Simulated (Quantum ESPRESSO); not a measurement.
# KMgF3 (Pm-3m): functionals and potentials for phonons, part 4 of 5

Wanted: the same phonon run on KMgF3 (Pm-3m) at several levels.

Quantum ESPRESSO 7.5; DFT LDA, scalar-relativistic, plane waves, PseudoDojo norm-conserving pseudopotentials.

So far, mean static dielectric tensor (ions relaxed, fixed cell): step 6 (modes with the sum rule) 6.64; step 11 (PBE PseudoDojo norm-conserving, cell volume +11.5 %) 7.21.

## 12. Check by a frozen phonon, PBE, PseudoDojo NC

Level of this step: DFT PBE, scalar-relativistic, plane waves, PseudoDojo norm-conserving pseudopotentials (Quantum ESPRESSO).

The atoms are moved along one mode, by 0.015 Å at most in any Cartesian component, and the restoring forces give its frequency without the response code: a check of the response kernel of this functional.

frozen.in

```
&control
   calculation = 'scf'
   prefix = 'x'
   outdir = './tmp'
   pseudo_dir = './pseudo'
   tprnfor = .true.
/
&system
   ibrav = 0
   nat = 5
   ntyp = 3
   ecutwfc = 84.0
   occupations = 'fixed'
   nbnd = 22
/
&electrons
   conv_thr = 1.0d-11
   mixing_beta = 0.7
   electron_maxstep = 100
/
ATOMIC_SPECIES
 K      39.0983  K.upf
 Mg     24.3050  Mg.upf
 F      18.9984  F.upf
CELL_PARAMETERS angstrom
     4.051101505    0.000000000    0.000000000
     0.000000000    4.051101505    0.000000000
     0.000000000    0.000000000    4.051101505
ATOMIC_POSITIONS crystal
 K      0.500048303   0.499989195   0.500000000
 Mg    -0.002047930   0.000461500   0.000000000
 F      0.503702697   0.000133118   0.000000000
 F     -0.000590827   0.499165731   0.000000000
 F     -0.000590827   0.000133118   0.500000000
K_POINTS automatic
 6 6 6 0 0 0
```

Launch:

```bash
> OMP_NUM_THREADS=1 mpirun -n 4 pw.x -nk 4 -in frozen.in > frozen.out
```

Output:

```text
[banners, grids, parts of the stress and lines that vanish by symmetry left out]
[banner, memory and clock lines left out]
Program PWSCF v.7.5

     Message from routine setup:
     using ibrav=0 with symmetry is DISCOURAGED, use correct ibrav instead

     G-vector sticks info

     bravais-lattice index     =            0
     lattice parameter (alat)  =       7.6555  a.u.
     unit-cell volume          =     448.6586 (a.u.)^3
     number of atoms/cell      =            5
     number of atomic types    =            3
     number of electrons       =        40.00
     number of Kohn-Sham states=           22
     kinetic-energy cutoff     =      84.0000  Ry
     charge density cutoff     =     336.0000  Ry
     scf convergence threshold =      1.0E-11
     mixing beta               =       0.7000
     number of iterations used =            8  plain     mixing
     Exchange-correlation= PBE
                           (   1   4   3   4   0   0   0)

     celldm(1)=   7.655472  celldm(2)=   0.000000  celldm(3)=   0.000000
     celldm(4)=   0.000000  celldm(5)=   0.000000  celldm(6)=   0.000000

     crystal axes: (cart. coord. in units of alat)
               a(1) = (   1.000000   0.000000   0.000000 )
               a(2) = (   0.000000   1.000000   0.000000 )
               a(3) = (   0.000000   0.000000   1.000000 )

     reciprocal axes: (cart. coord. in units 2 pi/alat)
               b(1) = (  1.000000  0.000000  0.000000 )
               b(2) = (  0.000000  1.000000  0.000000 )
               b(3) = (  0.000000  0.000000  1.000000 )

     PseudoPot. # 1 for K  read from file:
     ./pseudo/K.upf
     Pseudo is Norm-conserving + core correction, Zval =  9.0
     Using radial grid of 2222 points,  6 beta functions with:
                l(1) =   0
                l(2) =   0
                l(3) =   1
                l(4) =   1
                l(5) =   2
                l(6) =   2

     PseudoPot. # 2 for Mg read from file:
     ./pseudo/Mg.upf
     Pseudo is Norm-conserving, Zval = 10.0
     Using radial grid of 1510 points,  4 beta functions with:
                l(1) =   0
                l(2) =   0
                l(3) =   1
                l(4) =   1

     PseudoPot. # 3 for F  read from file:
     ./pseudo/F.upf
     Pseudo is Norm-conserving + core correction, Zval =  7.0
     Using radial grid of  832 points,  5 beta functions with:
                l(1) =   0
                l(2) =   0
                l(3) =   1
                l(4) =   1
                l(5) =   2

     atomic species   valence    mass     pseudopotential
     K                 9.00    39.09830     K ( 1.00)
     Mg               10.00    24.30500     Mg( 1.00)
     F                 7.00    18.99840     F ( 1.00)

      2 Sym. Ops. (no inversion) found

   Cartesian axes

     site n.     atom                  positions (alat units)
         1        K      tau(   1) = (   0.5000483   0.4999892   0.5000000  )
         2        Mg     tau(   2) = (  -0.0020479   0.0004615   0.0000000  )
         3        F      tau(   3) = (   0.5037027   0.0001331   0.0000000  )
         4        F      tau(   4) = (  -0.0005908   0.4991657   0.0000000  )
         5        F      tau(   5) = (  -0.0005908   0.0001331   0.5000000  )

     number of k points=    80
                       cart. coord. in units 2pi/alat
        k(    1) = (   0.0000000   0.0000000   0.0000000), wk =   0.0092593
        k(    2) = (   0.0000000   0.0000000   0.1666667), wk =   0.0185185
        k(    3) = (   0.0000000   0.0000000   0.3333333), wk =   0.0185185
        [... further k-points left out ...]

     Dense  grid:    46681 G-vectors     FFT dimensions: (  45,  45,  45)

     Initial potential from superposition of free atoms

     starting charge      39.9799, renormalised to      40.0000
     Starting wfcs are   22 randomized atomic wfcs

     per-process dynamical memory:    73.1 Mb

     Self-consistent Calculation

     iteration #  1     ecut=    84.00 Ry     beta= 0.70
     Davidson diagonalization with overlap
     ethr =  1.00E-02,  avg # of iterations =  4.5

     total energy              =    -327.27663352 Ry
     estimated scf accuracy    <       0.54951522 Ry

     iteration #  2     ecut=    84.00 Ry     beta= 0.70
     Davidson diagonalization with overlap
     ethr =  1.37E-03,  avg # of iterations =  2.9

     total energy              =    -327.45009773 Ry
     estimated scf accuracy    <       0.40454818 Ry

     iteration #  3     ecut=    84.00 Ry     beta= 0.70
     Davidson diagonalization with overlap
     ethr =  1.01E-03,  avg # of iterations =  2.1

     total energy              =    -327.52610888 Ry
     estimated scf accuracy    <       0.00244749 Ry

     iteration #  4     ecut=    84.00 Ry     beta= 0.70
     Davidson diagonalization with overlap
     ethr =  6.12E-06,  avg # of iterations =  8.6

     total energy              =    -327.52689054 Ry
     estimated scf accuracy    <       0.00095071 Ry

     iteration #  5     ecut=    84.00 Ry     beta= 0.70
     Davidson diagonalization with overlap
     ethr =  2.38E-06,  avg # of iterations =  2.0

     total energy              =    -327.52704447 Ry
     estimated scf accuracy    <       0.00001619 Ry

     iteration #  6     ecut=    84.00 Ry     beta= 0.70
     Davidson diagonalization with overlap
     ethr =  4.05E-08,  avg # of iterations =  4.0

     total energy              =    -327.52705795 Ry
     estimated scf accuracy    <       0.00000955 Ry

     iteration #  7     ecut=    84.00 Ry     beta= 0.70
     Davidson diagonalization with overlap
     ethr =  2.39E-08,  avg # of iterations =  2.0

     total energy              =    -327.52705801 Ry
     estimated scf accuracy    <       0.00000162 Ry

     iteration #  8     ecut=    84.00 Ry     beta= 0.70
     Davidson diagonalization with overlap
     ethr =  4.05E-09,  avg # of iterations =  2.0

     total energy              =    -327.52705823 Ry
     estimated scf accuracy    <       0.00000005 Ry

     iteration #  9     ecut=    84.00 Ry     beta= 0.70
     Davidson diagonalization with overlap
     ethr =  1.29E-10,  avg # of iterations =  3.5

     total energy              =    -327.52705826 Ry
     estimated scf accuracy    <          7.3E-09 Ry

     iteration # 10     ecut=    84.00 Ry     beta= 0.70
     Davidson diagonalization with overlap
     ethr =  1.82E-11,  avg # of iterations =  2.0

     total energy              =    -327.52705826 Ry
     estimated scf accuracy    <          6.4E-11 Ry

     iteration # 11     ecut=    84.00 Ry     beta= 0.70
     Davidson diagonalization with overlap
     ethr =  1.60E-13,  avg # of iterations =  4.4

     End of self-consistent calculation

          k = 0.0000 0.0000 0.0000 (  5743 PWs)   bands (ev):

   -68.6425 -35.4137 -35.4135 -35.4135 -23.2996 -17.4888 -16.8989 -16.8983
    -6.7841  -6.7841  -6.7840   0.1281   0.1281   0.1284   1.8565   1.8565
     1.8570   2.1070   2.1073   2.1073   9.4235  12.4752

          k = 0.0000 0.0000 0.1667 (  5823 PWs)   bands (ev):

   -68.6425 -35.4149 -35.4136 -35.4135 -23.2944 -17.4590 -16.9286 -16.8970
    -6.7836  -6.7731  -6.7731   0.1476   0.1602   0.1615   1.7952   1.8053
     1.8102   1.8699   2.0600   2.0602   9.8871  12.7293

     [... levels at further k-points left out ...]

     highest occupied, lowest unoccupied level (ev):     2.4319    9.4235

!    total energy              =    -327.52705826 Ry
     estimated scf accuracy    <          1.4E-12 Ry

     The total energy is the sum of the following terms:
     one-electron contribution =    -168.97027410 Ry
     hartree contribution      =     100.53108218 Ry
     xc contribution           =     -62.28306893 Ry
     ewald contribution        =    -196.80479741 Ry

     convergence has been achieved in  11 iterations

     Forces acting on atoms (cartesian axes, Ry/au):

     atom    1 type  1   force =    -0.00026027    0.00005883    0.00000000
     atom    2 type  2   force =     0.00545117   -0.00122353    0.00000000
     atom    3 type  3   force =    -0.00741669   -0.00025115    0.00000000
     atom    4 type  3   force =     0.00111296    0.00166641    0.00000000
     atom    5 type  3   force =     0.00111284   -0.00025056    0.00000000

     Total force =     0.009574     Total SCF correction =     0.000001

     XML data file, charge density, pseudopotentials, collected wavefunctions
```

Wall time 44 s (4 MPI ranks of Intel Xeon at 2.70GHz, shared host); 2.9 min of CPU time.

Numbers from this step:

```yaml
frequency_from_the_forces: 428.3 cm⁻¹
frequency_from_linear_response: 425 cm⁻¹
```

The forces give 428.3 cm⁻¹ against 425.0 cm⁻¹ from linear response after the sum rule and 428.0 cm⁻¹ before it; forces and raw response share the error of the grid, so this doesn't settle which value is nearer the converged one.

## 13. Check by a frozen phonon, PBE, PseudoDojo NC

The atoms are moved along one mode, by 0.015 Å at most in any Cartesian component, and the restoring forces give its frequency without the response code: a check of the response kernel of this functional.

frozen.in: that of step 12 with these lines changed.

```diff
@@ -29,7 +29,7 @@
 ATOMIC_POSITIONS crystal
- K      0.500048303   0.499989195   0.500000000
- Mg    -0.002047930   0.000461500   0.000000000
- F      0.503702697   0.000133118   0.000000000
- F     -0.000590827   0.499165731   0.000000000
- F     -0.000590827   0.000133118   0.500000000
+ K      0.499992741   0.500012704   0.503702697
+ Mg     0.000002302  -0.000004604  -0.001287277
+ F      0.500003254  -0.000007160  -0.002140065
+ F      0.000003905   0.499994142  -0.002140065
+ F      0.000003905  -0.000007160   0.498306433
 K_POINTS automatic
```

Output:

```text
[banners, grids, parts of the stress and lines that vanish by symmetry left out]
[banner, memory and clock lines left out]
Program PWSCF v.7.5

[...]
kinetic-energy cutoff     =      84.0000  Ry
     charge density cutoff     =     336.0000  Ry
     scf convergence threshold =      1.0E-11
[...]
Exchange-correlation= PBE
                           (   1   4   3   4   0   0   0)
[...]
2 Sym. Ops. (no inversion) found
[...]
number of k points=    68
[...]
End of self-consistent calculation
[...]
highest occupied, lowest unoccupied level (ev):     2.4316    9.4237
!    total energy              =    -327.52718341 Ry
[...]
convergence has been achieved in  11 iterations
[...]
atom    1 type  1   force =     0.00000460   -0.00000460   -0.00165216
     atom    2 type  2   force =    -0.00000134    0.00000134    0.00050097
     atom    3 type  3   force =    -0.00000155    0.00000062    0.00042033
     atom    4 type  3   force =    -0.00000062    0.00000155    0.00042033
     atom    5 type  3   force =    -0.00000109    0.00000109    0.00031055
     Total force =     0.001852     Total SCF correction =     0.000001

     XML data file, charge density, pseudopotentials, collected wavefunctions
```

Elapsed: 37 s, on 4 MPI ranks; 2.4 min of CPU time.

This step gave:

| Item | Value |
| --- | --- |
| frequency from the forces | 139.6 cm⁻¹ |
| frequency from linear response | 138.9 cm⁻¹ |

The forces give 139.6 cm⁻¹ against 138.9 cm⁻¹ from linear response after the sum rule and 140.6 cm⁻¹ before it.

## 14. Modes along a direction of q (0 0 1)

dynmat.in

```
&input
   fildyn = 'g.dyn'
   asr = 'simple'
   fileig = 'dynmat.eig'
   q(1) = 0.0
   q(2) = 0.0
   q(3) = 1.0
/
```

Launch:

```bash
> dynmat.x -in dynmat.in > dynmat.out
```

Output:

```text
[banners, grids, parts of the stress and lines that vanish by symmetry left out]
[banner, memory and clock lines left out]
Program DYNMAT v.7.5

     Reading Dynamical Matrix from file g.dyn
     ...Force constants read
     ...epsilon and Z* read

     Polarizability (A^3 units)
     multiply by 0.737766 for Clausius-Mossotti correction
         5.641571    0.000000    0.000000
         0.000000    5.641571    0.000000
         0.000000    0.000000    5.641571

     IR activities are in (D/A)^2/amu units

# mode   [cm-1]    [THz]      IR
    1     -0.00   -0.0000    0.0000
    2     -0.00   -0.0000    0.0000
[...]
14    425.03   12.7422    3.7063
   15    523.63   15.6981    7.6573

[end of the log left out, with the tail of the file of modes that dynmat.x writes under the same name]
```

Wall time 0.7 s (1 thread).

This step gave:

| Item | Value |
| --- | --- |
| highest mode moved by the LO-TO term | 523.6 cm⁻¹ |

Zone-centre frequencies as printed; negative means imaginary. Modes:

| mode | frequency (cm⁻¹) |
| --- | --- |
| 1 | 0 |
| 2 | 0 |
| 3 | 0 |
| 4 | 138.9 |
| 5 | 138.9 |
| 6 | 175.8 |
| 7 | 180.4 |
| 8 | 180.4 |
| 9 | 180.4 |
| 10 | 280.9 |
| 11 | 280.9 |
| 12 | 336.5 |
| 13 | 425 |
| 14 | 425 |
| 15 | 523.6 |

The field moves 3 modes; the highest of them now lies at 524 cm⁻¹, where the highest that moved away lay at 425.

## 15. Relaxation, PBEsol, PseudoDojo NC

The potential files change with the level, under the same file names as before.

This step: DFT PBEsol, scalar-relativistic, plane waves, PseudoDojo norm-conserving pseudopotentials (Quantum ESPRESSO 7.5).

relax.in

```
&control
   calculation = 'vc-relax'
   prefix = 'x'
   outdir = './tmp'
   pseudo_dir = './pseudo'
   tprnfor = .true.
   tstress = .true.
   forc_conv_thr = 2.0d-05
   etot_conv_thr = 1.0d-07
   nstep = 40
/
&system
   ibrav = 0
   nat = 5
   ntyp = 3
   ecutwfc = 101
   occupations = 'fixed'
   nbnd = 22
/
&electrons
   conv_thr = 1.0d-11
   mixing_beta = 0.7
   electron_maxstep = 100
/
&ions
/
&cell
   press_conv_thr = 0.2
/
ATOMIC_SPECIES
 K      39.0983  K.upf
 Mg     24.3050  Mg.upf
 F      18.9984  F.upf
CELL_PARAMETERS angstrom
     3.906930415    0.000000000    0.000000000
     0.000000000    3.906930415    0.000000000
     0.000000000    0.000000000    3.906930415
ATOMIC_POSITIONS crystal
 K      0.500000000   0.500000000   0.500000000
 Mg     0.000000000   0.000000000   0.000000000
 F      0.500000000   0.000000000   0.000000000
 F      0.000000000   0.500000000   0.000000000
 F      0.000000000   0.000000000   0.500000000
K_POINTS automatic
 6 6 6 0 0 0
```

Launch:

```bash
> OMP_NUM_THREADS=1 mpirun -n 4 pw.x -nk 4 -in relax.in > relax.out
```

Output:

```text
[banners, grids, parts of the stress and lines that vanish by symmetry left out]
[banner, memory and clock lines left out]
Program PWSCF v.7.5

[...]
kinetic-energy cutoff     =     101.0000  Ry
     charge density cutoff     =     404.0000  Ry
     scf convergence threshold =      1.0E-11
[...]
energy convergence thresh.=      1.0E-07
     force convergence thresh. =      2.0E-05
     press convergence thresh. =      2.0E-01
     Exchange-correlation= PBESOL
                           (   1   4  10   8   0   0   0)
[...]
48 Sym. Ops., with inversion, found
[...]
number of k points=    20
[...]
End of self-consistent calculation
[...]
highest occupied, lowest unoccupied level (ev):     3.3651   10.9929
!    total energy              =    -326.65335866 Ry
[...]
convergence has been achieved in  10 iterations
[...]
(   1   4  10   8   0   0   0)
[...]
48 Sym. Ops., with inversion, found
[...]
number of k points=    20
[...]
c_bands:  1 eigenvalues not converged
[...]
End of self-consistent calculation
[...]
highest occupied, lowest unoccupied level (ev):     2.7604    9.9117
!    total energy              =    -326.65763988 Ry
[...]
convergence has been achieved in  14 iterations
[...]
atom    1 type  1   force =     0.00000000    0.00000000    0.00000000
     atom    2 type  2   force =     0.00000000    0.00000000    0.00000000
     atom    3 type  3   force =     0.00000000    0.00000000    0.00000000
     atom    4 type  3   force =     0.00000000    0.00000000    0.00000000
     atom    5 type  3   force =     0.00000000    0.00000000    0.00000000
     Total force =     0.000000     Total SCF correction =     0.000000
[...]
total   stress  (Ry/bohr**3)                   (kbar)     P=        0.05
[...]
XML data file, charge density, pseudopotentials, collected wavefunctions
```

Run time: 79 s. Hardware: 4 MPI ranks.

The steps of the relaxation:

| step | energy less that of the first step (eV) | largest force (eV/Å) | pressure (GPa) | volume (Å³) |
| --- | --- | --- | --- | --- |
| 1 | 0.0000 | 0.0000 | 5.16 | 59.64 |
| 2 | -0.0391 | 0.0000 | 2.81 | 61.22 |
| 3 | -0.0572 | 0.0000 | 0.52 | 62.99 |
| 4 | -0.0580 | 0.0000 | 0.03 | 63.42 |
| 5 | -0.0580 | 0.0000 | 0.00 | 63.44 |
| 6 | -0.0580 | 0.0000 | 0.00 | 63.44 |
| 7 | -0.0582 | 0.0000 | 0.01 | 63.44 |

| conventional cell, symmetrised | before | after | change |
| --- | --- | --- | --- |
| a (Å) | 3.907 | 3.988 | +2.1 % |
| b (Å) | 3.907 | 3.988 | +2.1 % |
| c (Å) | 3.907 | 3.988 | +2.1 % |
| volume (Å³/atom) | 11.93 | 12.69 | +6.4 % |

The relaxed structure:

```cif
data_structure
_symmetry_space_group_name_H-M 'P 1'
_symmetry_Int_Tables_number 1
_cell_length_a 3.9884
_cell_length_b 3.9884
_cell_length_c 3.9884
_cell_angle_alpha 90.000
_cell_angle_beta 90.000
_cell_angle_gamma 90.000
_cell_volume 63.44
loop_
_atom_site_label
_atom_site_type_symbol
_atom_site_fract_x
_atom_site_fract_y
_atom_site_fract_z
_atom_site_occupancy
K1 K 0.50000 0.50000 0.50000 1
Mg2 Mg 0.00000 0.00000 0.00000 1
F3 F 0.50000 0.00000 0.00000 1
F4 F 0.00000 0.50000 0.00000 1
F5 F 0.00000 0.00000 0.50000 1
```

This step gave:

* volume per atom: 12.69 Å³
* pressure: 0.005 GPa
* gap on the k-mesh: 7.151 eV

The volume changes by +6.4 % from the cell with which this run began.

## 16. Self-consistent run for the response, PBEsol, PseudoDojo NC

scf.in

```
&control
   calculation = 'scf'
   prefix = 'x'
   outdir = './tmp'
   pseudo_dir = './pseudo'
   tprnfor = .true.
   tstress = .true.
/
&system
   ibrav = 0
   nat = 5
   ntyp = 3
   ecutwfc = 84.0
   occupations = 'fixed'
   nbnd = 22
/
&electrons
   conv_thr = 1.0d-12
   mixing_beta = 0.7
   electron_maxstep = 100
/
ATOMIC_SPECIES
 K      39.0983  K.upf
 Mg     24.3050  Mg.upf
 F      18.9984  F.upf
CELL_PARAMETERS angstrom
     3.988355503    0.000000000    0.000000000
     0.000000000    3.988355503    0.000000000
     0.000000000    0.000000000    3.988355503
ATOMIC_POSITIONS crystal
 K      0.500000000   0.500000000   0.500000000
 Mg     0.000000000   0.000000000   0.000000000
 F      0.500000000   0.000000000   0.000000000
 F      0.000000000   0.500000000   0.000000000
 F      0.000000000   0.000000000   0.500000000
K_POINTS automatic
 6 6 6 0 0 0
```

Launch:

```bash
> OMP_NUM_THREADS=1 mpirun -n 4 pw.x -nk 4 -in scf.in > scf.out
```

Output:

```text
[banners, grids, parts of the stress and lines that vanish by symmetry left out]
[banner, memory and clock lines left out]
Program PWSCF v.7.5

[...]
kinetic-energy cutoff     =      84.0000  Ry
     charge density cutoff     =     336.0000  Ry
     scf convergence threshold =      1.0E-12
[...]
Exchange-correlation= PBESOL
                           (   1   4  10   8   0   0   0)
[...]
48 Sym. Ops., with inversion, found
[...]
number of k points=    20
[...]
End of self-consistent calculation
[...]
highest occupied, lowest unoccupied level (ev):     2.7604    9.9118
!    total energy              =    -326.65754391 Ry
[...]
convergence has been achieved in  12 iterations
[...]
atom    1 type  1   force =     0.00000000    0.00000000    0.00000000
     atom    2 type  2   force =     0.00000000    0.00000000    0.00000000
     atom    3 type  3   force =     0.00000000    0.00000000    0.00000000
     atom    4 type  3   force =     0.00000000    0.00000000    0.00000000
     atom    5 type  3   force =     0.00000000    0.00000000    0.00000000
     Total force =     0.000000     Total SCF correction =     0.000000
[...]
total   stress  (Ry/bohr**3)                   (kbar)     P=       -0.04
[...]
XML data file, charge density, pseudopotentials, collected wavefunctions
```

Elapsed: 13 s, on 4 MPI ranks.

Numbers from this step:

- pressure: -0.004 GPa

(Part 4 of 5 ends here.)

[Host names and launcher messages were left out of these logs when they were recorded.]

[Logs are printed without paths, hosts, clocks, repeated set-up lines and the standing remarks that a program may print on its own settings, such as how far it seeks lower states.]

[Hosts, paths, dates, database ids (printed as entryN), source tags and the programs' standing remarks are cut or masked in the printed files.]
